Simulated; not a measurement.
## ScOF (P2_1/c): the host for defect calculations

Aim: the runs on the perfect crystal ScOF (P2_1/c) that a defect calculation needs first.

Calculated with an electronic-structure code; plane-wave PAW DFT, PBEsol; single point of the host's primitive cell on a dense mesh, in the first sound run; inputs show where later runs differ.

## 1. The structure

Symmetry: P2_1/c, No. 14, monoclinic system. The conventional cell has a = 5.154 Å, b = 5.124 Å, c = 5.213 Å, α = 90.00°, β = 99.99°, γ = 90.00°. Nearest to Sc lie 4 O at 2.06 to 2.12 Å and 3 F at 2.12 to 2.26 Å. O has 4 Sc at 2.06 to 2.12 Å nearest. Nearest to F lie 3 Sc at 2.12 to 2.26 Å. Farther neighbours and most contacts between anions are not listed.

## 2. Primitive cell on a dense mesh

A dense mesh gives the host's converged energy, against which the supercell's sampling is tested.

dense/input.yaml

```yaml
crystal:
  lattice:
    - [5.1537628936, 0.0, -0.005580872]
    - [0.0, 5.1244897808, 0.0]
    - [-0.899249505, 0.0, 5.1352937698]
  atoms:
    - { symbol: Sc, position: [0.69172872, 0.472020584, 0.288034661] }
    - { symbol: Sc, position: [0.30827128, 0.972020584, 0.211965339] }
    - { symbol: Sc, position: [0.30827128, 0.527979416, 0.711965339] }
    - { symbol: Sc, position: [0.69172872, 0.027979416, 0.788034661] }
    - { symbol: O, position: [0.5437008799, 0.7462066387, 0.0119435432] }
    - { symbol: O, position: [0.4562991201, 0.2462066387, 0.4880564568] }
    - { symbol: O, position: [0.4562991201, 0.2537933613, 0.9880564568] }
    - { symbol: O, position: [0.5437008799, 0.7537933613, 0.5119435432] }
    - { symbol: F, position: [0.9427333576, 0.3272621715, 0.659059923] }
    - { symbol: F, position: [0.0572666424, 0.8272621715, 0.840940077] }
    - { symbol: F, position: [0.0572666424, 0.6727378285, 0.340940077] }
    - { symbol: F, position: [0.9427333576, 0.1727378285, 0.159059923] }
basis:
  ecutwfc: 520
  xc_grid: 2
hamiltonian:
  xc: pbesol
kpoints:
  mp_grid: { grid: [6, 6, 6] }
scf:
  occupations: { method: fermi_dirac, width: 0.01 }
  max_iter: 80
```

Launch:

```
dft run input.yaml --threads 4 --pin off --max-ram 7536MiB --backend cpu --events-out ev --progress --plain --runs-dir out
```

Numbers of over 12 decimals in the logs are rounded to 6 here.

What it wrote:

```text
Engine: dft, x86_64-unknown-linux-gnu
Pseudopotentials: kind: paw
Pseudopotential: Sc, paw, valence charge 11, recommended cutoff 420 eV (normal), Sc.paw
Pseudopotential: O, paw, valence charge 6, recommended cutoff 420 eV (normal), O.paw
Pseudopotential: F, paw, valence charge 7, recommended cutoff 420 eV (normal), F.paw
Functional definition: PBEsol
  exchange = pbesol_x
  correlation = pbesol_c
Crystal: 12 atoms, lattice volume = 135.599 Å³
Basis set: ecut = 520 eV, 3679 PW (Γ), exchange–correlation on 80×80×80 points (8 copies of the dense FFT grid, shifted against one another)
Bands: 60, of which v1, the nominal top of the filled ones, is band 48 counted from 1 (47 counted from 0)
Symmetry: 4 space group operations
Space group: P21/c (ITA 14), of the structure as read, at distance tolerance 5.1e-5 Å
k-points: 80 of 216
Non-local potential: Sc, projectors of the file, l = 0: 3, l = 1: 2, l = 2: 3, l = 3: 1
Non-local potential: O, projectors of the file, l = 0: 2, l = 1: 2, l = 2: 1
Non-local potential: F, projectors of the file, l = 0: 2, l = 1: 2, l = 2: 1
PAW form: soft (Blöchl's): semilocal exchange-correlation on the pseudo side does not see the compensation charge
PAW frozen core: Sc, regenerated for the run's functional, and the local potential with it (the file was generated under x = pbe(κ = 0.804, μ = 0.219515), c = pbe(β = 0.066725))
PAW frozen core: O, regenerated for the run's functional, and the local potential with it (the file was generated under x = pbe(κ = 0.804, μ = 0.219515), c = pbe(β = 0.066725))
PAW frozen core: F, regenerated for the run's functional, and the local potential with it (the file was generated under x = pbe(κ = 0.804, μ = 0.219515), c = pbe(β = 0.066725))
PAW one-centre angular grid: Sc, 590 points (default); XC on 64 Gauss nodes
PAW one-centre angular grid: O, 110 points (default); XC on 64 Gauss nodes
PAW one-centre angular grid: F, 110 points (default); XC on 64 Gauss nodes
Initial density: superposition of atomic densities (neutral atoms: chi_scale 0, normalization atom), corrected by the library's trained network
Initial wavefunctions: pseudopotential atomic-orbital guess
Functional: x = pbesol(κ = 0.804, μ = 0.123457), c = pbesol(β = 0.046)
SCF iter   1: F=—  HF=-13915.175401 eV  |F-HF|=—  |Δ(HF+E_count)|=         —  Δρ=1.67e-2  dr2=2.90e-1  ethr=1.77e-3  ⟨swp⟩=5.1  Hψ=17760  notcnv=0  defer=41
preconditioner: auto → Resta (q_TF=auto, 2.576 Å⁻¹)  ε∞=3.9  [insulator: Δε(μ)=4.357 eV  Ē_g=17.495 eV  σ=0.010 eV  W_gap=1.00  n_scr=36 (ndim 8)  ℏωp=29.9 eV  f_vac=0.064  D(μ)=0.00/eV (n_scr^D=0)  ε∞_Penn≈3.9]
SCF iter   2: F=—  HF=-13915.108247 eV  |F-HF|=—  |Δ(HF+E_count)|=   6.72e-2  Δρ=5.01e-3  dr2=2.15e-2  ethr=3.02e-4  ⟨swp⟩=2.1  Hψ=8239  notcnv=0  defer=490
SCF iter   3: F=—  HF=-13915.103822 eV  |F-HF|=—  |Δ(HF+E_count)|=   4.42e-3  Δρ=1.71e-3  dr2=2.98e-3  ethr=2.24e-5  ⟨swp⟩=2.8  Hψ=7166  notcnv=0  defer=250
automatic band count: iteration 3 solves 57 bands in place of 60: the levels show a gap, and the empty bands left out lie too high to hold charge; the band table lists the bands solved (type scf.n_extra_bands for more)
SCF iter   4: F=—  HF=-13915.103787 eV  |F-HF|=—  |Δ(HF+E_count)|=   3.58e-5  Δρ=7.40e-4  dr2=4.99e-4  ethr=3.11e-6  ⟨swp⟩=2.1  Hψ=8300  notcnv=0  defer=250
SCF iter   5: F=—  HF=-13915.103765 eV  |F-HF|=—  |Δ(HF+E_count)|=   2.16e-5  Δρ=1.96e-4  dr2=6.03e-5  ethr=5.19e-7  ⟨swp⟩=2.0  Hψ=6724  notcnv=0  defer=250
SCF iter   6: F=—  HF=-13915.103748 eV  |F-HF|=—  |Δ(HF+E_count)|=   1.67e-5  Δρ=4.27e-5  dr2=3.47e-6  ethr=6.28e-8  ⟨swp⟩=2.0  Hψ=6240  notcnv=0  defer=250
SCF iter   7: F=—  HF=-13915.103751 eV  |F-HF|=—  |Δ(HF+E_count)|=   2.99e-6  Δρ=1.05e-5  dr2=1.64e-7  ethr=3.62e-9  ⟨swp⟩=2.0  Hψ=7300  notcnv=0  defer=250
SCF iter   8: F=-13915.103751 eV  HF=-13915.103751 eV  |F-HF|=2.01e-8  |Δ(HF+E_count)|=   1.02e-7  Δρ=3.40e-6  dr2=1.88e-8  ethr=1.41e-10  ⟨swp⟩=2.1  Hψ=8725  notcnv=0
SCF 1 converged in 8 iterations: F = -13915.103751 eV  dr2 = 1.88e-8
  greatest PAW one-centre occupation: 0.998 electrons in one spin orbital (limit 2), on the Sc atom at site 3 (counted from 0), in its partial waves of l = 0
SCF converged after 8 iterations
Free energy (F): -13915.103751 eV
Harris-Foulkes:  -13915.103751 eV  (|F-HF|=2.01e-8)
Internal energy: -13915.103751 eV  (E = F + TS)
E sigma→0 (E₀):  -13915.103751 eV
Fermi energy:    9.713797 eV
--- Per-component energies (eV) ---
  E_band       = -705.613328
  E_kinetic    = 2582.084542
  E_local      = -6529.812218  (includes V_loc(G=0)·N_el)
  E_nonlocal   = 806.515444
  E_hartree    = 2301.988447
  E_xc         = -1029.137567
  E_vxc        = -1307.031311  (∫ρ·V_xc dr)
  E_paw        = -5107.243981  (= ΣΔE_a)
  E_vpaw       = -861.354341  (= ΣTr[D̂ρ^β])
  E_aug_tail   = 0.005866  (compensation charges beyond the density's cutoff)
  E_ewald      = -6940.331307
  E_core_change = 0.827022  (= ΣΔE_core)
  E_smearing   = -0.000000  (= −TS)
  E_closure    = -0.000000  (closes the sum)
  Σ components = -13915.103751   (vs F -13915.103751, Δ=0.00e0)
```

Wall time 9.4 s (4 threads of AMD EPYC 7R43, shared host); peak memory 1 GiB; 36 s of CPU time.

## 3. Self-consistent run

This step: plane-wave PAW DFT, PBEsol; single point of the defect-free supercell, a test of its k-points.

System of this step: ScOF (P2_1/c). The cell holds 48 atoms: 16 Sc, 16 O and 16 F. Cell: a = 9.451 Å, b = 8.407 Å, c = 9.451 Å, α = 109.8°, β = 114.3°, γ = 108.8°.

pristine.sampling/input.yaml

```yaml
crystal:
  lattice:
    - [-6.0530123986, 5.1244897808, 5.1408746418]
    - [4.2545133886, -5.1244897808, 5.1297128978]
    - [6.0530123986, 5.1244897808, -5.1408746418]
  atoms:
    - { symbol: Sc, position: [0.3800276225, 0.4898816905, 0.581874652] }
    - { symbol: Sc, position: [0.3800276225, 0.9898816905, 0.081874652] }
    - { symbol: Sc, position: [0.8800276225, 0.4898816905, 0.081874652] }
    - { symbol: Sc, position: [0.8800276225, 0.9898816905, 0.581874652] }
    - { symbol: Sc, position: [0.0919929615, 0.2601183095, 0.140145932] }
    - { symbol: Sc, position: [0.0919929615, 0.7601183095, 0.640145932] }
    - { symbol: Sc, position: [0.5919929615, 0.2601183095, 0.640145932] }
    - { symbol: Sc, position: [0.5919929615, 0.7601183095, 0.140145932] }
    - { symbol: Sc, position: [0.1199723775, 0.0101183095, 0.418125348] }
    - { symbol: Sc, position: [0.1199723775, 0.5101183095, 0.918125348] }
    - { symbol: Sc, position: [0.6199723775, 0.0101183095, 0.918125348] }
    - { symbol: Sc, position: [0.6199723775, 0.5101183095, 0.418125348] }
    - { symbol: Sc, position: [0.4080070385, 0.2398816905, 0.859854068] }
    - { symbol: Sc, position: [0.4080070385, 0.7398816905, 0.359854068] }
    - { symbol: Sc, position: [0.9080070385, 0.2398816905, 0.359854068] }
    - { symbol: Sc, position: [0.9080070385, 0.7398816905, 0.859854068] }
    - { symbol: O, position: [0.3790750909, 0.2778222115, 0.6449537593] }
    - { symbol: O, position: [0.3790750909, 0.7778222115, 0.1449537593] }
    - { symbol: O, position: [0.8790750909, 0.2778222115, 0.1449537593] }
    - { symbol: O, position: [0.8790750909, 0.7778222115, 0.6449537593] }
    - { symbol: O, position: [0.3671315478, 0.4721777885, 0.3512528794] }
    - { symbol: O, position: [0.3671315478, 0.9721777885, 0.8512528794] }
    - { symbol: O, position: [0.8671315478, 0.4721777885, 0.8512528794] }
    - { symbol: O, position: [0.8671315478, 0.9721777885, 0.3512528794] }
    - { symbol: O, position: [0.1209249091, 0.2221777885, 0.3550462407] }
    - { symbol: O, position: [0.1209249091, 0.7221777885, 0.8550462407] }
    - { symbol: O, position: [0.6209249091, 0.2221777885, 0.8550462407] }
    - { symbol: O, position: [0.6209249091, 0.7221777885, 0.3550462407] }
    - { symbol: O, position: [0.1328684522, 0.0278222115, 0.6487471206] }
    - { symbol: O, position: [0.1328684522, 0.5278222115, 0.1487471206] }
    - { symbol: O, position: [0.6328684522, 0.0278222115, 0.1487471206] }
    - { symbol: O, position: [0.6328684522, 0.5278222115, 0.6487471206] }
    - { symbol: F, position: [0.4931610473, 0.3008966403, 0.1349977646] }
    - { symbol: F, position: [0.4931610473, 0.8008966403, 0.6349977646] }
    - { symbol: F, position: [0.9931610473, 0.3008966403, 0.6349977646] }
    - { symbol: F, position: [0.9931610473, 0.8008966403, 0.1349977646] }
    - { symbol: F, position: [0.3341011243, 0.4491033597, 0.942264407] }
    - { symbol: F, position: [0.3341011243, 0.9491033597, 0.442264407] }
    - { symbol: F, position: [0.8341011243, 0.4491033597, 0.442264407] }
    - { symbol: F, position: [0.8341011243, 0.9491033597, 0.942264407] }
    - { symbol: F, position: [0.0068389527, 0.1991033597, 0.8650022354] }
    - { symbol: F, position: [0.0068389527, 0.6991033597, 0.3650022354] }
    - { symbol: F, position: [0.5068389527, 0.1991033597, 0.3650022354] }
    - { symbol: F, position: [0.5068389527, 0.6991033597, 0.8650022354] }
    - { symbol: F, position: [0.1658988757, 0.0508966403, 0.057735593] }
    - { symbol: F, position: [0.1658988757, 0.5508966403, 0.557735593] }
    - { symbol: F, position: [0.6658988757, 0.0508966403, 0.557735593] }
    - { symbol: F, position: [0.6658988757, 0.5508966403, 0.057735593] }
basis:
  ecutwfc: 520
  xc_grid: 2
hamiltonian:
  xc: pbesol
kpoints:
  mp_grid: { grid: [1, 1, 1] }
scf:
  occupations: { method: fermi_dirac, width: 0.01 }
  max_iter: 80
```

What it wrote:

```text
[...]
Crystal: 48 atoms, lattice volume = 542.398 Å³
Basis set: ecut = 520 eV, 14615 PW (Γ), exchange–correlation on 144×128×144 points (8 copies of the dense FFT grid, shifted against one another)
Bands: 240, of which v1, the nominal top of the filled ones, is band 192 counted from 1 (191 counted from 0)
Symmetry: 16 space group operations
[...]
k-points: 1
[...]
SCF iter   1: F=—  HF=-55660.543612 eV  |F-HF|=—  |Δ(HF+E_count)|=         —  Δρ=1.64e-2  dr2=1.12e0  ethr=1.77e-3  ⟨swp⟩=5.0  Hψ=855  notcnv=0  defer=20
[...]
SCF iter   7: F=-55660.267024 eV  HF=-55660.267023 eV  |F-HF|=2.94e-7  |Δ(HF+E_count)|=   1.06e-5  Δρ=9.42e-6  dr2=5.30e-7  ethr=1.41e-10  ⟨swp⟩=2.0  Hψ=603  notcnv=0
SCF 1 converged in 7 iterations: F = -55660.267024 eV  dr2 = 5.30e-7
[...]
SCF converged after 7 iterations
Free energy (F): -55660.267024 eV
[...]
Internal energy: -55660.267024 eV  (E = F + TS)
E sigma→0 (E₀):  -55660.267024 eV
Fermi energy:    9.757162 eV
[...]
```

The job ended after 3.2 s (4 threads; peak memory 0.94 GiB; 11 s of CPU time).

This step gave:

```
energy over dense mesh : 0.003083 eV/atom
```

(Continued in part 2 of 3.)

[Logs are printed without paths, hosts, clocks, repeated set-up lines and the standing remarks that a program may print on its own settings, such as how far it seeks lower states.]

[Hosts, paths, dates, database ids (printed as entryN), source tags and the programs' standing remarks are cut or masked in the printed files.]

[Runs of the host that timed out are not shown.]

[For some hosts the program warned that the k-mesh of the response run may be too coarse for force constants and the static dielectric constant; such warnings are not always shown.]
